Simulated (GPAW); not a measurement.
# FeS2 (Pa-3): G0W0 on several meshes in GPAW

Aim: the GW shift of FeS2 (Pa-3) against the k mesh.

Calculated with GPAW 26.7.0; PBE and many-body steps on it, plane waves.

This is a report of a sequence of runs, with most program output left out.

## (1) The structure

The structure is cubic, space group Pa-3 (No. 205). The conventional cell has a = 5.418 Å, b = 5.418 Å, c = 5.418 Å, α = 90.00°, β = 90.00°, γ = 90.00°. Nearest to Fe lie 6 S at 2.26 Å. S has 1 S at 2.16 Å and 3 Fe at 2.26 Å nearest. Farther neighbours and most contacts between anions are not listed.

As a file:

```cif
data_structure
_symmetry_space_group_name_H-M 'Pa-3'
_symmetry_Int_Tables_number 205
_cell_length_a 5.4178
_cell_length_b 5.4178
_cell_length_c 5.4178
_cell_angle_alpha 90.000
_cell_angle_beta 90.000
_cell_angle_gamma 90.000
_cell_volume 159.03
loop_
_atom_site_label
_atom_site_type_symbol
_atom_site_symmetry_multiplicity
_atom_site_Wyckoff_symbol
_atom_site_fract_x
_atom_site_fract_y
_atom_site_fract_z
_atom_site_occupancy
Fe1 Fe 4 a 0.00000 0.00000 0.00000 1
S1 S 8 c 0.38482 0.38482 0.38482 1
```

The cell and positions come from the Crystallography Open Database and are kept as given unless a step says otherwise.

## (2) Empty states on the mesh, 4×4×4 mesh, 371 bands

This step: GPAW 26.7.0; DFT, PBE, plane waves, PAW.

The sums over transitions need many empty states on a uniform mesh; this step solves for them.

File run.py:

```python
import json
import numpy as np
from gpaw.mpi import world
from gpaw import GPAW

calc = GPAW('gs.gpw').fixed_density(kpts={'size': (4, 4, 4), 'gamma': True},
    nbands=432,
    convergence={'bands': 371},
    txt='nscf.txt')
calc.write('full.gpw', mode='all')
res = {}
kpts = calc.get_ibz_k_points()
res['kpts'] = kpts
res['eigenvalues'] = [calc.get_eigenvalues(kpt=k) for k in range(len(kpts))]
res['n_electrons'] = calc.get_number_of_electrons()

if world.rank == 0:
    with open('result.json', 'w') as f:
        json.dump(res, f, default=lambda x: x.tolist())
```

Command:

```
$ mpirun -n 4 gpaw python run.py
```

The job ended after 6.5 min (4 MPI ranks of AMD EPYC 7R43, shared host; peak memory 2 GiB).

This step gave:

- gap: 0.5985 eV
- k of the valence top: 0.25, 0.25, 0
- k of the conduction bottom: 0, 0, 0
- least direct gap: 0.6297 eV
- k points computed: 14
- lowest point of the top converged band, above the valence top: 79.2591 eV

On this mesh the gap is 0.599 eV.

## (3) 4×4×4

Now the one-shot GW correction: screening in the RPA, then the self-energy of the levels asked for.

This step: G0W0 on PBE, plane waves, PAW.

File run.py:

```python
import json
import numpy as np
from gpaw.mpi import world
from gpaw.response.g0w0 import G0W0

gw = G0W0('full.gpw',
    filename='gw',
    kpts=[0, 4],
    bands=(38, 42),
    ecut=60,
    nbands=167,
    integrate_gamma='WS',
    ppa=True)
gw.calculate()
res = {mode: {k: v for k, v in r.items() if k != 'sigma_eskwn'}
       for mode, r in gw.all_results.items()}

if world.rank == 0:
    with open('result.json', 'w') as f:
        json.dump(res, f, default=lambda x: x.tolist())
```

Command:

```
$ mpirun -n 4 gpaw python run.py
```

Run time: 7.7 min. Hardware: 4 MPI ranks; peak memory 3.3 GiB; 31 min of CPU time.

Numbers from this step:

```yaml
g0w0_gap_on_the_points_computed: 0.5783 eV
least_direct_g0w0_gap_on_the_computed_points: 0.6063 eV
z_at_the_valence_top: 0.6961
z_at_the_conduction_bottom: 0.7971
starting_gap_on_the_mesh: 0.5985 eV
k_of_the_valence_top: 0.25, 0.25, 0
k_of_the_conduction_bottom: 0, 0, 0
```

The gap on the mesh goes from 0.60 eV to 0.58 eV, a correction of −0.02 eV.

## (4) Empty states on the mesh, 2×2×2 mesh, 177 bands

This step: DFT, PBE, plane waves, PAW.

File run.py:

```python
import json
import numpy as np
from gpaw.mpi import world
from gpaw import GPAW

calc = GPAW('gs.gpw').fixed_density(kpts={'size': (2, 2, 2), 'gamma': True},
    nbands=206,
    convergence={'bands': 177},
    txt='nscf.txt')
calc.write('full.gpw', mode='all')
res = {}
kpts = calc.get_ibz_k_points()
res['kpts'] = kpts
res['eigenvalues'] = [calc.get_eigenvalues(kpt=k) for k in range(len(kpts))]
res['n_electrons'] = calc.get_number_of_electrons()

if world.rank == 0:
    with open('result.json', 'w') as f:
        json.dump(res, f, default=lambda x: x.tolist())
```

Command:

```
$ mpirun -n 4 gpaw python run.py
```

Wall time 35 s (4 MPI ranks); peak memory 1.3 GiB; 2.3 min of CPU time.

This step gave:

```
gap                                                           : 0.6036 eV
k of the valence top                                          : 0.5, 0, 0
k of the conduction bottom                                    : 0, 0, 0
least direct gap                                              : 0.6297 eV
k points computed                                             : 4
lowest point of the top converged band, above the valence top : 38.00 eV
```

On this mesh the gap is 0.604 eV.

## (5) 2×2×2

This step: G0W0 on PBE, plane waves, PAW.

File run.py:

```python
import json
import numpy as np
from gpaw.mpi import world
from gpaw.response.g0w0 import G0W0

gw = G0W0('full.gpw',
    filename='gw',
    kpts=[0, 1],
    bands=(38, 42),
    ecut=60,
    nbands=167,
    integrate_gamma='WS',
    ppa=True)
gw.calculate()
res = {mode: {k: v for k, v in r.items() if k != 'sigma_eskwn'}
       for mode, r in gw.all_results.items()}

if world.rank == 0:
    with open('result.json', 'w') as f:
        json.dump(res, f, default=lambda x: x.tolist())
```

Command:

```
$ mpirun -n 4 gpaw python run.py
```

The job ended after 29 s (4 MPI ranks; peak memory 1.7 GiB).

Numbers from this step:

```yaml
g0w0_gap_on_the_points_computed: 0.5820 eV
least_direct_g0w0_gap_on_the_computed_points: 0.6263 eV
z_at_the_valence_top: 0.7045
z_at_the_conduction_bottom: 0.7959
starting_gap_on_the_mesh: 0.6036 eV
k_of_the_valence_top: 0.5, 0, 0
k_of_the_conduction_bottom: 0, 0, 0
```

Against G0W0 in GPAW (4×4×4 mesh, 167 bands, screening to 60 eV, Godby-Needs plasmon pole), the gap moves by +0.004 eV.

## (6) The runs together

Times are wall times on 4 MPI ranks of AMD EPYC 7R43, shared host, good to a factor of about two.

```
  run   mesh  bands  screening cutoff (eV)  DFT gap (eV)  gap on the mesh (eV)  direct (eV)     time
4×4×4  4×4×4    167                     60         0.599                 0.578        0.606  7.7 min
2×2×2  2×2×2    167                     60         0.604                 0.582        0.626     29 s
```

## (7) Outcome

```json
{
  "4×4×4": "0.578 eV",
  "2×2×2": "0.582 eV",
  "known limits": "not at the basis limit; no spin polarisation; d states lean on the start; coarse k mesh"
}
```

In words: 2×2×2: +0.004 eV against 4×4×4, +0.005 eV of it in the start. Bands and cutoff are finite, so the gap is not at the basis limit. The miss can reach some tenths of an eV and take either sign; the mesh is an error of its own. These stock PAW sets were not made for GW. In the G0W0 runs levels were corrected at 2 k points alone, so a gap called «on the mesh» is the least over those, and an edge elsewhere would be missed. The 4×4×4 mesh is coarse for this cell, which bears on the long-range parts of exchange and screening. The runs have no spin polarisation. For a closed low-spin shell that is the natural state; where a d or f shell is open it is a constraint, and the gap is then not the crystal's own. With d states at the gap, one-shot GW leans hard on its start.

[Paths, hosts, dates, memory and timing lines, banners, echoed tables and standing remarks are left out of the program output.]

[Logs are printed without paths, hosts, clocks, repeated set-up lines and the standing remarks that a program may print on its own settings, such as how far it seeks lower states.]

[Runs of the session that timed out or met a known fault of the program may be left out.]

[Hosts, paths, dates, database ids (printed as entryN), source tags and the programs' standing remarks are cut or masked in the printed files.]
